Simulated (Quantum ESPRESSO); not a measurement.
# The valence band of MgSe as photoemission sees it, part 9 of 18

Wanted: projected DOS of MgSe, weighted into photoemission and X-ray emission spectra, at several levels of theory.

Quantum ESPRESSO 7.5; DFT, PBEsol, plane waves, ultrasoft GBRV pseudopotentials, scalar-relativistic (the session's first sound run).

So far. Step 5 (The base run: bands): The path shows an indirect gap of 1.77 eV (valence top at Γ, conduction bottom at X). The least direct gap is 2.50 eV. Step 6 (With spin–orbit coupling: self-consistent run): The run ends at a pressure of 0.06 GPa.

The database entry behind the starting cell differs from later determinations by our own check (0.1 to 0.3 % short, probably kX units), so it need not match the best structure at ambient conditions.

### 10. Another volume: self-consistent run

This step: DFT, PBEsol, plane waves, ultrasoft GBRV pseudopotentials, scalar-relativistic (Quantum ESPRESSO 7.5).

A changed volume shows how band widths and levels follow the bond length.

The cell differs from the one that the last finished run ended in (a 3.854 → 3.802 Å, b 3.854 → 3.802 Å, c 3.854 → 3.802 Å).

The input, scf.in:

```
&control
  calculation = 'scf'
  prefix = 'pes'
  outdir = './tmp'
  pseudo_dir = './pp'
  tprnfor = .true.
  tstress = .true.
/
&system
  ibrav = 0
  nat = 2
  ntyp = 2
  ecutwfc = 40.0
  ecutrho = 200.0
  occupations = 'smearing'
  nbnd = 16
  smearing = 'fd'
  degauss = 0.00147
/
&electrons
  conv_thr = 1.2e-08
  mixing_beta = 0.5
  electron_maxstep = 120
/
ATOMIC_SPECIES
Se 78.9710 se_pbesol_v1.uspp.F.UPF
Mg 24.3050 mg_pbesol_v1.4.uspp.F.UPF
CELL_PARAMETERS angstrom
 0.000000000 2.688664403 2.688664403
 2.688664403 0.000000000 2.688664403
 2.688664403 2.688664403 0.000000000
ATOMIC_POSITIONS crystal
Se 0.500000000 0.500000000 0.500000000
Mg 0.000000000 0.000000000 0.000000000
K_POINTS automatic
10 10 10 0 0 0
```

Started as:

```bash
> OMP_NUM_THREADS=1 mpirun -n 4 pw.x -nk 4 -in scf.in > scf.out
```

What it wrote:

```text
[banner, memory and clock lines left out]
Program PWSCF v.7.5 starts

          URL

     Message from routine setup:
     using ibrav=0 with symmetry is DISCOURAGED, use correct ibrav instead

     G-vector sticks info

     bravais-lattice index     =            0
     lattice parameter (alat)  =       7.1854  a.u.
     unit-cell volume          =     262.3230 (a.u.)^3
     number of atoms/cell      =            2
     number of atomic types    =            2
     number of electrons       =        16.00
     number of Kohn-Sham states=           16
     kinetic-energy cutoff     =      40.0000  Ry
     charge density cutoff     =     200.0000  Ry
     scf convergence threshold =      1.2E-08
     mixing beta               =       0.5000
     number of iterations used =            8  plain     mixing
     Exchange-correlation= SLA  PW   PSX  PSC
                           (   1   4  10   8   0   0   0)

     celldm(1)=   7.185392  celldm(2)=   0.000000  celldm(3)=   0.000000
     celldm(4)=   0.000000  celldm(5)=   0.000000  celldm(6)=   0.000000

     crystal axes: (cart. coord. in units of alat)
               a(1) = (   0.000000   0.707107   0.707107 )
               a(2) = (   0.707107   0.000000   0.707107 )
               a(3) = (   0.707107   0.707107   0.000000 )

     reciprocal axes: (cart. coord. in units 2 pi/alat)
               b(1) = ( -0.707107  0.707107  0.707107 )
               b(2) = (  0.707107 -0.707107  0.707107 )
               b(3) = (  0.707107  0.707107 -0.707107 )

     PseudoPot. # 1 for Se read from file:
     ./pp/se_pbesol_v1.uspp.F.UPF
     Pseudo is Ultrasoft + core correction, Zval =  6.0
     Generated by new atomic code, or converted to UPF format
     Using radial grid of  877 points,  6 beta functions with:
                l(1) =   0
                l(2) =   0
                l(3) =   1
                l(4) =   1
                l(5) =   2
                l(6) =   2
     Q(r) pseudized with  8 coefficients,  rinner =    1.300   1.300   1.300
                                                       1.300   1.300

     PseudoPot. # 2 for Mg read from file:
     ./pp/mg_pbesol_v1.4.uspp.F.UPF
     Pseudo is Ultrasoft, Zval = 10.0
     Generated by new atomic code, or converted to UPF format
     Using radial grid of  821 points,  7 beta functions with:
                l(1) =   0
                l(2) =   0
                l(3) =   0
                l(4) =   1
                l(5) =   1
                l(6) =   2
                l(7) =   2
     Q(r) pseudized with  8 coefficients,  rinner =    1.200   1.200   1.200
                                                       1.200   1.200

     atomic species   valence    mass     pseudopotential
     Se                6.00    78.97100     Se( 1.00)
     Mg               10.00    24.30500     Mg( 1.00)

     48 Sym. Ops., with inversion, found

   Cartesian axes

     site n.     atom                  positions (alat units)
         1        Se     tau(   1) = (   0.7071068   0.7071068   0.7071068  )
         2        Mg     tau(   2) = (   0.0000000   0.0000000   0.0000000  )

     number of k points=    47  Fermi-Dirac smearing, width (Ry)=  0.0015
                       cart. coord. in units 2pi/alat
        k(    1) = (   0.0000000   0.0000000   0.0000000), wk =   0.0020000
        k(    2) = (   0.0707107   0.0707107  -0.0707107), wk =   0.0160000
        k(    3) = (   0.1414214   0.1414214  -0.1414214), wk =   0.0160000
        k(    4) = (   0.2121320   0.2121320  -0.2121320), wk =   0.0160000
        k(    5) = (   0.2828427   0.2828427  -0.2828427), wk =   0.0160000
        k(    6) = (  -0.3535534  -0.3535534   0.3535534), wk =   0.0080000
        k(    7) = (   0.1414214  -0.0000000   0.0000000), wk =   0.0120000
        k(    8) = (   0.2121320   0.0707107  -0.0707107), wk =   0.0480000
        k(    9) = (   0.2828427   0.1414214  -0.1414214), wk =   0.0480000
        k(   10) = (   0.3535534   0.2121320  -0.2121320), wk =   0.0480000
        k(   11) = (  -0.2828427  -0.4242641   0.4242641), wk =   0.0480000
        k(   12) = (  -0.2121320  -0.3535534   0.3535534), wk =   0.0480000
        k(   13) = (  -0.1414214  -0.2828427   0.2828427), wk =   0.0480000
        k(   14) = (  -0.0707107  -0.2121320   0.2121320), wk =   0.0480000
        k(   15) = (   0.0000000  -0.1414214   0.1414214), wk =   0.0240000
        k(   16) = (   0.2828427  -0.0000000   0.0000000), wk =   0.0120000
[...]
k(   40) = (   0.0000000  -0.2828427   0.4242641), wk =   0.0480000
        k(   41) = (  -0.1414214  -0.5656854   0.7071068), wk =   0.0480000
        k(   42) = (  -0.0707107  -0.4949747   0.6363961), wk =   0.0960000
        k(   43) = (   0.0000000  -0.4242641   0.5656854), wk =   0.0480000
        k(   44) = (  -0.7071068   0.1414214   0.0000000), wk =   0.0240000
        k(   45) = (  -0.1414214  -0.4242641   0.7071068), wk =   0.0480000
        k(   46) = (  -0.0707107  -0.3535534   0.6363961), wk =   0.0480000
        k(   47) = (  -0.7071068   0.2828427   0.0000000), wk =   0.0240000

     Dense  grid:    12507 G-vectors     FFT dimensions: (  36,  36,  36)

     Smooth grid:     8873 G-vectors     FFT dimensions: (  30,  30,  30)

     Initial potential from superposition of free atoms

     starting charge      15.6997, renormalised to      16.0000
     Starting wfcs are    9 randomized atomic wfcs +    7 random wfcs

     per-process dynamical memory:    20.6 Mb

     Self-consistent Calculation

     iteration #  1     ecut=    40.00 Ry     beta= 0.50
     Davidson diagonalization with overlap
     ethr =  1.00E-02,  avg # of iterations =  6.3

     Threshold (ethr) on eigenvalues was too large:
     Diagonalizing with lowered threshold

     Davidson diagonalization with overlap
     ethr =  8.50E-04,  avg # of iterations =  1.0

     total energy              =    -168.58674456 Ry
     estimated scf accuracy    <       0.13608230 Ry

     iteration #  2     ecut=    40.00 Ry     beta= 0.50
     Davidson diagonalization with overlap
     ethr =  8.51E-04,  avg # of iterations =  1.6

     total energy              =    -168.60494958 Ry
     estimated scf accuracy    <       0.00698852 Ry

     iteration #  3     ecut=    40.00 Ry     beta= 0.50
     Davidson diagonalization with overlap
     ethr =  4.37E-05,  avg # of iterations =  4.1

     total energy              =    -168.60511556 Ry
     estimated scf accuracy    <       0.00094938 Ry

     iteration #  4     ecut=    40.00 Ry     beta= 0.50
     Davidson diagonalization with overlap
     ethr =  5.93E-06,  avg # of iterations =  3.7

     total energy              =    -168.60517578 Ry
     estimated scf accuracy    <       0.00002358 Ry

     iteration #  5     ecut=    40.00 Ry     beta= 0.50
     Davidson diagonalization with overlap
     ethr =  1.47E-07,  avg # of iterations =  4.5

     total energy              =    -168.60519144 Ry
     estimated scf accuracy    <       0.00000094 Ry

     iteration #  6     ecut=    40.00 Ry     beta= 0.50
     Davidson diagonalization with overlap
     ethr =  5.90E-09,  avg # of iterations =  3.1

     total energy              =    -168.60519176 Ry
     estimated scf accuracy    <       0.00000006 Ry

     iteration #  7     ecut=    40.00 Ry     beta= 0.50
     Davidson diagonalization with overlap
     ethr =  3.97E-10,  avg # of iterations =  2.6

     End of self-consistent calculation

          k = 0.0000 0.0000 0.0000 (  1139 PWs)   bands (ev):

   -68.3120 -35.2698 -35.2698 -35.2698  -6.6038   6.6062   6.6062   6.6062
     9.3828  13.9323  13.9323  13.9323  16.6458  16.6458  17.4420  18.0757

          k = 0.0707 0.0707-0.0707 (  1125 PWs)   bands (ev):

   -68.3120 -35.2702 -35.2698 -35.2698  -6.5109   5.7065   6.5323   6.5323
    10.1023  13.6744  14.1245  14.1245  15.8317  15.8317  17.6950  18.5265

          k = 0.1414 0.1414-0.1414 (  1122 PWs)   bands (ev):

   -68.3119 -35.2713 -35.2699 -35.2699  -6.2493   4.1843   6.3544   6.3544
    10.7545  13.9617  14.0201  14.0201  15.7086  15.7086  17.0524  20.7897

          k = 0.2121 0.2121-0.2121 (  1113 PWs)   bands (ev):

   -68.3119 -35.2727 -35.2701 -35.2701  -5.8788   2.7763   6.1595   6.1595
    10.6617  13.3541  13.3541  15.2083  16.5212  16.9227  16.9227  23.7166

          k = 0.2828 0.2828-0.2828 (  1125 PWs)   bands (ev):

   -68.3118 -35.2738 -35.2702 -35.2702  -5.5242   1.7632   6.0177   6.0177
    10.4464  12.8725  12.8725  15.6107  17.3392  18.6906  18.6906  23.3651

          k =-0.3536-0.3536 0.3536 (  1104 PWs)   bands (ev):

   -68.3118 -35.2742 -35.2703 -35.2703  -5.3703   1.3849   5.9667   5.9667
    10.3616  12.7060  12.7060  15.5052  18.2265  20.5951  20.5954  21.1425

          k = 0.1414-0.0000 0.0000 (  1127 PWs)   bands (ev):

   -68.3120 -35.2702 -35.2699 -35.2699  -6.4803   5.7227   6.3490   6.3490
    10.3979  13.1835  14.4251  14.4251  14.7761  16.8191  18.3932  18.3932

          k = 0.2121 0.0707-0.0707 (  1124 PWs)   bands (ev):

   -68.3119 -35.2710 -35.2701 -35.2700  -6.2755   4.5767   6.1005   6.1986
    11.1591  12.9115  13.6577  14.7241  15.2423  16.6388  18.0835  19.7940

          k = 0.2828 0.1414-0.1414 (  1115 PWs)   bands (ev):

[...]
k = 0.3536 0.2121-0.2121 (  1125 PWs)   bands (ev):

[...]
k =-0.2828-0.4243 0.4243 (  1121 PWs)   bands (ev):

[...]
k =-0.2121-0.3536 0.3536 (  1125 PWs)   bands (ev):

[...]
k =-0.1414-0.2828 0.2828 (  1125 PWs)   bands (ev):

[...]
k =-0.0707-0.2121 0.2121 (  1119 PWs)   bands (ev):

[...]
k = 0.0000-0.1414 0.1414 (  1123 PWs)   bands (ev):

[...]
k = 0.2828-0.0000 0.0000 (  1114 PWs)   bands (ev):

[...]
k = 0.3536 0.0707-0.0707 (  1112 PWs)   bands (ev):

[...]
k = 0.4243 0.1414-0.1414 (  1111 PWs)   bands (ev):

[...]
k =-0.2121-0.4950 0.4950 (  1119 PWs)   bands (ev):

[...]
k =-0.1414-0.4243 0.4243 (  1120 PWs)   bands (ev):

[...]
k =-0.0707-0.3536 0.3536 (  1122 PWs)   bands (ev):

[...]
k = 0.0000-0.2828 0.2828 (  1119 PWs)   bands (ev):

[...]
k = 0.4243 0.0000-0.0000 (  1118 PWs)   bands (ev):

[...]
k = 0.4950 0.0707-0.0707 (  1119 PWs)   bands (ev):

[...]
k =-0.1414-0.5657 0.5657 (  1118 PWs)   bands (ev):

[...]
k =-0.0707-0.4950 0.4950 (  1129 PWs)   bands (ev):

[...]
k =-0.0000-0.4243 0.4243 (  1123 PWs)   bands (ev):

[...]
k = 0.5657-0.0000 0.0000 (  1110 PWs)   bands (ev):

[...]
k =-0.0707-0.6364 0.6364 (  1127 PWs)   bands (ev):

[...]
k = 0.0000-0.5657 0.5657 (  1128 PWs)   bands (ev):

[...]
k =-0.7071 0.0000 0.0000 (  1106 PWs)   bands (ev):

[...]
k = 0.2828 0.1414 0.0000 (  1118 PWs)   bands (ev):

[...]
k = 0.3536 0.2121-0.0707 (  1116 PWs)   bands (ev):

[...]
k =-0.2828-0.4243 0.5657 (  1130 PWs)   bands (ev):

[...]
k =-0.2121-0.3536 0.4950 (  1122 PWs)   bands (ev):

[...]
k = 0.4243 0.1414-0.0000 (  1120 PWs)   bands (ev):

[...]
k =-0.2121-0.4950 0.6364 (  1118 PWs)   bands (ev):

[...]
k =-0.1414-0.4243 0.5657 (  1121 PWs)   bands (ev):

[...]
k =-0.0707-0.3536 0.4950 (  1118 PWs)   bands (ev):

[...]
k = 0.0000-0.2828 0.4243 (  1118 PWs)   bands (ev):

[...]
k =-0.1414-0.5657 0.7071 (  1111 PWs)   bands (ev):

[...]
k =-0.0707-0.4950 0.6364 (  1123 PWs)   bands (ev):

[...]
k = 0.0000-0.4243 0.5657 (  1120 PWs)   bands (ev):

[...]
k =-0.7071 0.1414 0.0000 (  1124 PWs)   bands (ev):

   -68.3117 -35.2735 -35.2717 -35.2714  -5.0066   2.2369   4.2792   4.3738
     9.2173  11.1091  16.6511  17.6431  19.2645  21.0748  21.5762  22.9346

          k =-0.1414-0.4243 0.7071 (  1123 PWs)   bands (ev):

   -68.3118 -35.2730 -35.2721 -35.2711  -5.1006   2.5206   3.6109   4.5756
    11.0642  13.1243  13.3164  16.1672  18.7978  19.0706  22.5238  22.5954

          k =-0.0707-0.3536 0.6364 (  1122 PWs)   bands (ev):

   -68.3117 -35.2728 -35.2724 -35.2712  -5.0206   2.6766   3.2611   4.3436
    11.2519  13.0765  14.4661  14.7494  18.6945  19.8465  22.3785  23.2565

          k =-0.7071 0.2828 0.0000 (  1130 PWs)   bands (ev):

   -68.3117 -35.2729 -35.2722 -35.2714  -4.9832   2.7176   3.4574   3.9648
    10.8308  12.9876  14.2341  15.3664  19.7054  20.4444  21.6585  23.2375

     the Fermi energy is     7.1992 ev

!    total energy              =    -168.60519178 Ry
     estimated scf accuracy    <          4.6E-10 Ry
     smearing contrib. (-TS)   =      -0.00000000 Ry
     internal energy E=F+TS    =    -168.60519178 Ry

     The total energy is F=E-TS. E is the sum of the following terms:
     one-electron contribution =    -100.08144625 Ry
     hartree contribution      =      51.90384517 Ry
     xc contribution           =     -46.19682540 Ry
     ewald contribution        =     -74.23076530 Ry

     convergence has been achieved in   7 iterations

     Forces acting on atoms (cartesian axes, Ry/au):

     atom    1 type  1   force =     0.00000000   -0.00000000   -0.00000000
     atom    2 type  2   force =    -0.00000000    0.00000000    0.00000000

     Total force =     0.000000     Total SCF correction =     0.000000

     Computing stress (Cartesian axis) and pressure

          total   stress  (Ry/bohr**3)                   (kbar)     P=       28.29
   0.00019233   0.00000000   0.00000000           28.29        0.00        0.00
   0.00000000   0.00019233   0.00000000            0.00       28.29        0.00
   0.00000000   0.00000000   0.00019233            0.00        0.00       28.29

     XML data file, charge density, pseudopotentials, collected wavefunctions

                                        0.00s GPU  (     437 calls)
```

The job ended after 4 s (4 MPI ranks of Arm Neoverse V2, shared host).

Numbers from this step:

```
free energy       : -2293.9905 eV
Fermi energy      : 7.199 eV
pressure          : 2.829 GPa
gap on the k-mesh : 1.829 eV
```

The run ends at a pressure of 2.83 GPa.

(Part 9 of 18 ends here.)

[Logs are printed without paths, hosts, clocks, repeated set-up lines and the standing remarks that a program may print on its own settings, such as how far it seeks lower states.]

[Hosts, paths, dates, database ids (printed as entryN), source tags and the programs' standing remarks are cut or masked in the printed files.]

[Maps of the electrostatic potential energy from the unnamed code leave out the sawtooth potential of an applied field or a dipole correction, so their vacuum need not be flat; work functions include it.]

[Peak lists hold at most the 14 tallest peaks of each spectrum; further lines can be left out.]
